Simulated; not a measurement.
# CrPdO2 (R-3m): electron–phonon coupling and resistivity, part 2 of 3

The plan: relax CrPdO2 (R-3m), check its phonons, and, if the lattice is stable, compute its Eliashberg function and ρ(T).

DFT PBEsol, scalar-relativistic, plane waves, PAW; PAW set soft_1.

So far. Step 3 (Relaxing cell and atoms): The largest force is now 1.7e-6 eV/Å and the largest stress component 0.0024 GPa. Step 4 (Relaxing tightly for phonons): The largest force is now 1.2e-4 eV/Å and the largest stress component 0.0022 GPa, small enough for phonons. The relaxed cell has a = 2.919, c = 17.933 Å (conventional setting).

## Step 5: Coupling and resistivity: q 3×3×3, k 9×9×9, scattering 12×12×12

Phonons, couplings and the Boltzmann equation in one run.

The input, input.yaml:

```yaml
crystal:
  lattice:
    - [1.4594930134, 0.8426386842, 5.9776046946]
    - [-1.4594930134, 0.8426386842, 5.9776046946]
    - [0.0, -1.6852773683, 5.9776046946]
  atoms:
    - { symbol: Cr, position: [0.5, 0.5, 0.5], spin: 2.48 }
    - { symbol: Pd, position: [0.0, 0.0, 0.0] }
    - { symbol: O, position: [0.8884230768, 0.8884230768, 0.8884230768] }
    - { symbol: O, position: [0.1115769232, 0.1115769232, 0.1115769232] }
kpoints:
  mp_grid: { grid: [9, 9, 9] }
hamiltonian:
  xc: pbesol
  pseudopotentials: { kind: paw, paw: { folder: soft_1 }, xc_functional: pbe }
scf:
  occupations: { method: gaussian, width: 0.15 }
output:
  eigenvalues: true
  populations: true
magnetization:
  spin_polarized: true
phonons:
  method: dfpt
  qmesh: [3, 3, 3]
  temperatures: { t_max: 1000, t_step: 50 }
  qpath:
    path:
      - [[0.0, 0.0, 0.0], [0.5, 0.5, 0.5]]
      - [[0.5, 0.0, 0.0], [0.0, 0.0, 0.0]]
    npoints: 6
  electrical_resistivity:
    mesh: [12, 12, 12]
    temperatures: [20.0, 50.0, 80.0, 100.0, 150.0, 200.0, 273.0, 300.0, 400.0, 500.0, 600.0, 800.0]
```

Started as:

```bash
> dft run input.yaml --threads 16 --pin off --max-ram 92160MiB --backend cuda --events-out ev --progress --plain --runs-dir out --max-vram 78GiB
```

Numbers of over 12 decimals in the logs are rounded to 6 here.

The log of the run:

```text
Warning: phonons: the dynamical matrix that this run interpolates holds no multipole term above the dipole-dipole one, and a site of this crystal is no centre of inversion, so its interpolated transverse optical and acoustic branches and sound speeds can stay off near Gamma, and the density of states and the thermodynamics with them. What a run solves at a wave vector of phonons.qpoints, Gamma apart, where the deck admits one, is free of this, and under fd what a larger phonons.supercell samples
[...]
Crystal: 4 atoms, lattice volume = 44.108 Å³
Basis set: ecut = 420 eV, 865 PW (Γ), exchange–correlation on 90×90×90 points (8 copies of the dense FFT grid, shifted against one another)
Bands: 28, of which v1, the nominal top of the filled ones, is band 22 counted from 1 (21 counted from 0)
Symmetry: 12 space group operations
[...]
k-points: 85 of 729
[...]
Starting moments: Σ|m| = 2.48 μB on 1 of 4 sites
[...]
SCF 1 converged in 12 iterations: F = -11377.968445 eV  dr2 = 1.46e-9
[...]
a single point of the input's cell can leave the moments in the input for a lower state (scf.lower_state_search): this run first made a single point of its cell. This run's own SCFs start from the density of the state that the single point found, with the moments in the input. The single point stayed on the moments in the input.
[...]
Stability of the state it starts from, as read at its close in the collinear treatment: not read negative (Ritz values of 1 − χ₀K, real part plus size of imaginary part, from 0.99 to 1.1, by its mixing steps under the symmetry group of the SCF that read it); its run was given moments
Starting moments: Σ|m| = 2.48 μB on 1 of 4 sites; this step starts from the density that it was given
[...]
iter 1 solved again at ethr=4.74e-8 eV; its pass at ethr=3.10e-3 eV (dr2=2.09e-5 eV) is discarded
[...]
SCF 2 converged in 7 iterations: F = -11377.968445 eV  dr2 = 1.71e-12
[...]
SCF 3 converged in 4 iterations: F = -11377.968445 eV  dr2 = 5.11e-12
[...]
SCF 4 converged in 7 iterations: F = -11377.968445 eV  dr2 = 1.72e-12
[...]
SCF converged after 7 iterations
[...]
12×12×12   down              0.4099              2.4098    0.1012    0.1092          26.351
          6×6×6     up              1.1792              1.4104    0.4048    0.3913          44.257
          6×6×6   down              0.3819              1.9145    0.0946    0.1194          30.730
          3×3×3     up              2.7494              2.3022    0.9302    0.8307          35.913
          3×3×3   down              0.3214              2.3935    0.1699    0.1791          16.628
  resistivity on the deck's mesh, µΩ·cm:
     T (K)       trace/3  mesh converged            xx            yy            zz    lowest order   relaxation time
     20.00     1.7863e-2              no     2.8502e-3     2.8502e-3     4.7887e-2       3.6152e-2         2.3663e-2
     50.00     9.8656e-1              no     2.6701e-1     2.6701e-1      2.4256e0        1.3721e0         9.9480e-1
     80.00      3.4638e0              no     9.7378e-1     9.7378e-1      8.4438e0        4.1486e0          3.4205e0
    100.00      5.4815e0              no      1.5413e0      1.5413e0      1.3362e1        6.3327e0          5.3894e0
    150.00      1.1310e1              no      3.0884e0      3.0884e0      2.7754e1        1.2752e1          1.1066e1
    200.00      1.8202e1              no      4.7534e0      4.7534e0      4.5100e1        2.0451e1          1.7761e1
    273.00      2.9499e1              no      7.2397e0      7.2397e0      7.4018e1        3.3266e1          2.8704e1
    300.00      3.3863e1              no      8.1483e0      8.1483e0      8.5294e1        3.8344e1          3.2928e1
    400.00      5.0323e1              no      1.1428e1      1.1428e1      1.2811e2        5.8482e1          4.8861e1
    500.00      6.6968e1              no      1.4618e1      1.4618e1      1.7167e2        8.0639e1          6.4986e1
    600.00      8.3711e1              no      1.7775e1      1.7775e1      2.1558e2        1.0460e2          8.1223e1
    800.00      1.1745e2              no      2.4138e1      2.4138e1      3.0407e2        1.5540e2          1.1397e2
  mean free path at 20 K (of a tensor a third of its trace): 64139 nm by what each carries, 45010 by the Fermi surface alone
[...]
Hall coefficient in a weak field at 600 K (a third of the trace): (none: it, or that of a finer mesh, parts from a neighbouring mesh's by over half of the finer one's) (as a tensor it moves by 90.6 % between the two finest meshes); by each state's relaxation time: -5.636e-11 m³/C; by a constant relaxation time: -2.463e-11 m³/C
[...]
the resistivity times a path that all electrons share, by the Fermi surface of the deck's mesh alone (a third of the trace): 3.845e-15 Ω·m²
  not converged in the mesh (λ; λ_tr; the resistivity at 20 K by 129.76 %; the resistivity at 50 K by 121.60 %; the resistivity at 80 K by 125.69 %; the resistivity at 100 K by 126.92 %; the resistivity at 150 K by 131.35 %; the resistivity at 200 K by 137.42 %; the resistivity at 273 K by 145.72 %; the resistivity at 300 K by 148.37 %; the resistivity at 400 K by 156.31 %; the resistivity at 500 K by 162.34 %; the r [...]
  vibrations of 27 cells: unjudged by the run; compare a larger repeat
  the changes of the potential over all sites missed a rigid shift's by 0.00 % (the site terms' by 0.00 %)
--- Löwdin populations: 4 sites ---
  site symbol       q [e]    m [muB]
     0     Cr     12.9740     2.6964
     1     Pd     17.0917     0.0127
     2      O      6.7441     0.0258
     3      O      6.7441     0.0258
  spilling = 0.010138 (of n_electrons = 44.000000)
```

Elapsed: 65 s, on 1 × NVIDIA GB200 with 16 threads of Arm Neoverse V2, shared host; peak memory 3 GiB.

Numbers from this step:

- magnetization: 2.834 μB
- absolute magnetization: 2.901 μB
- site moments: 2.256, 0.01245, 0.009435, 0.009435 μB
- zero-point energy: 0.2739 eV/cell
- share of imaginary modes in the plain interpolation between solved wavevectors: 0
- highest frequency, solved or plainly interpolated: 664 cm⁻¹
- Debye temperature (second moment): 767 K
- resistivity at 300 K: 33.86 μΩ cm, mean of the axes
- resistivity times mean free path: 16.81, 16.81, 81.73 × 10⁻¹⁶ Ω m² (xx, yy, zz)
- coupling constant λ, spin up: 0.237
- coupling constant λ, spin down: 0.1012
- log mean phonon energy ħω_log, spin up: 41.37 meV
- log mean phonon energy ħω_log, spin down: 26.35 meV
- density of states at the Fermi level, spin up: 0.82 states/eV a spin and cell
- density of states at the Fermi level, spin down: 0.4099 states/eV a spin and cell
- transport coupling constant λ_tr, spin up: 0.1761, 0.1761, 0.2687 (xx, yy, zz)

Resistivity, by row:

```csv
T (K),ρ_xx (μΩ cm),ρ_yy,ρ_zz,"ρ by Ziman's lowest order, mean","ρ by relaxation times, mean",within 2 % of the coarser mesh
20,0.00285,0.00285,0.04789,0.03615,0.02366,no
50,0.267,0.267,2.426,1.372,0.9948,no
80,0.9738,0.9738,8.444,4.149,3.42,no
100,1.541,1.541,13.36,6.333,5.389,no
150,3.088,3.088,27.75,12.75,11.07,no
200,4.753,4.753,45.1,20.45,17.76,no
273,7.24,7.24,74.02,33.27,28.7,no
300,8.148,8.148,85.29,38.34,32.93,no
400,11.43,11.43,128.1,58.48,48.86,no
500,14.62,14.62,171.7,80.64,64.99,no
600,17.77,17.77,215.6,104.6,81.22,no
800,24.14,24.14,304.1,155.4,114,no
```

By its own test the run is not converged in the mesh. λ = 0.192 and 33.9 μΩ cm at 300 K. The run's own test puts 148 % between its two finest meshes on the component of the resistivity at 300 K that moves most, so it is not converged. By the run's own test λ of one spin channel moves by 71 % between its two finest scattering meshes.

## Step 6: Coupling and resistivity: q 3×3×3, k 12×12×12, scattering 18×18×18

The next rung changes the k mesh of the density and its response; the scattering mesh, which samples the Fermi surface.

input.yaml, as its differences from that of step 5:

```diff
@@ -11,3 +11,3 @@
 kpoints:
-  mp_grid: { grid: [9, 9, 9] }
+  mp_grid: { grid: [12, 12, 12] }
 hamiltonian:
@@ -32,3 +32,3 @@
   electrical_resistivity:
-    mesh: [12, 12, 12]
+    mesh: [18, 18, 18]
     temperatures: [20.0, 50.0, 80.0, 100.0, 150.0, 200.0, 273.0, 300.0, 400.0, 500.0, 600.0, 800.0]
```

The log of the run:

```text
[...]
Crystal: 4 atoms, lattice volume = 44.108 Å³
Basis set: ecut = 420 eV, 865 PW (Γ), exchange–correlation on 90×90×90 points (8 copies of the dense FFT grid, shifted against one another)
Bands: 28, of which v1, the nominal top of the filled ones, is band 22 counted from 1 (21 counted from 0)
Symmetry: 12 space group operations
[...]
k-points: 189 of 1728
[...]
Starting moments: Σ|m| = 2.48 μB on 1 of 4 sites
[...]
SCF 1 converged in 12 iterations: F = -11377.960064 eV  dr2 = 2.76e-9
[...]
SCF 2 converged in 5 iterations: F = -11377.960064 eV  dr2 = 5.64e-12
[...]
SCF 3 converged in 4 iterations: F = -11377.960064 eV  dr2 = 5.65e-12
[...]
SCF 4 converged in 5 iterations: F = -11377.960064 eV  dr2 = 5.64e-12
[...]
SCF converged after 5 iterations
[...]
400.00      4.8536e1              no      1.1430e1      1.1430e1      1.2275e2        5.8163e1          4.6844e1
    500.00      6.5092e1              no      1.4839e1      1.4839e1      1.6560e2        8.1470e1          6.2731e1
    600.00      8.1934e1              no      1.8250e1      1.8250e1      2.0930e2        1.0714e2          7.8905e1
    800.00      1.1624e2              no      2.5123e1      2.5123e1      2.9847e2        1.6190e2          1.1195e2
[...]
vibrations of 27 cells: unjudged by the run; compare a larger repeat
[...]
--- Löwdin populations: 4 sites ---
  site symbol       q [e]    m [muB]
     0     Cr     12.9740     2.6950
     1     Pd     17.0940    -0.0165
     2      O      6.7441     0.0226
     3      O      6.7441     0.0226
  spilling = 0.010085 (of n_electrons = 44.000000)
```

Elapsed: 2.4 min, on 1 × NVIDIA GB200 with 16 threads; peak memory 9.6 GiB; 28 min of CPU time.

This step gave:

| Quantity | Value |
| --- | --- |
| magnetization | 2.789 μB |
| site moments | 2.254, -0.01451, 0.007703, 0.007703 μB |
| zero-point energy | 0.2733 eV/cell |
| highest frequency, solved or plainly interpolated | 664.8 cm⁻¹ |
| resistivity at 300 K | 32.4 μΩ cm, mean of the axes |
| resistivity times mean free path | 15.01, 15.01, 75.9 × 10⁻¹⁶ Ω m² (xx, yy, zz) |
| coupling constant λ, spin up | 0.3023 |
| coupling constant λ, spin down | 0.09378 |
| log mean phonon energy ħω_log, spin up | 41.29 meV |
| log mean phonon energy ħω_log, spin down | 26.82 meV |
| density of states at the Fermi level, spin up | 1.009 states/eV a spin and cell |
| density of states at the Fermi level, spin down | 0.4003 states/eV a spin and cell |
| transport coupling constant λ_tr, spin up | 0.2574, 0.2574, 0.3098 (xx, yy, zz) |
| transport coupling constant λ_tr, spin down | 0.1028, 0.1028, 0.1021 (xx, yy, zz) |
| Drude plasma energy, spin up | 3.029, 3.029, 0.6564 eV (xx, yy, zz) |
| Drude plasma energy, spin down | 2.828, 2.828, 1.004 eV (xx, yy, zz) |

Resistivity, by row:

```csv
T (K),ρ_xx (μΩ cm),ρ_yy,ρ_zz,"ρ by Ziman's lowest order, mean","ρ by relaxation times, mean",within 2 % of the coarser mesh
20,0.003042,0.003042,0.04752,0.0367,0.02429,no
50,0.2747,0.2747,2.447,1.439,1.016,no
80,0.9621,0.9621,8.281,4.169,3.375,no
100,1.501,1.501,12.95,6.264,5.245,no
150,2.969,2.969,26.47,12.39,10.58,no
200,4.584,4.584,42.81,19.83,16.88,no
273,7.071,7.071,70.35,32.47,27.3,no
300,8.001,8.001,81.19,37.55,31.37,no
400,11.43,11.43,122.7,58.16,46.84,no
500,14.84,14.84,165.6,81.47,62.73,no
600,18.25,18.25,209.3,107.1,78.91,no
800,25.12,25.12,298.5,161.9,111.9,no
```

By its own test the run is not converged in the mesh. λ = 0.243 and 32.4 μΩ cm at 300 K, against 0.192 and 33.9 in the run with q 3×3×3, k 9×9×9, scattering 12×12×12 (+26.8 % and -4.3 %). The run's own test puts 40 % between its two finest meshes on the component of the resistivity at 300 K that moves most, more than that change. By the run's own test λ of one spin channel moves by 27 % between its two finest scattering meshes.

(Continued in part 3 of 3.)

[Logs are printed without paths, hosts, clocks, repeated set-up lines and the standing remarks that a program may print on its own settings, such as how far it seeks lower states.]

[Hosts, paths, dates, database ids (printed as entryN), source tags and the programs' standing remarks are cut or masked in the printed files.]
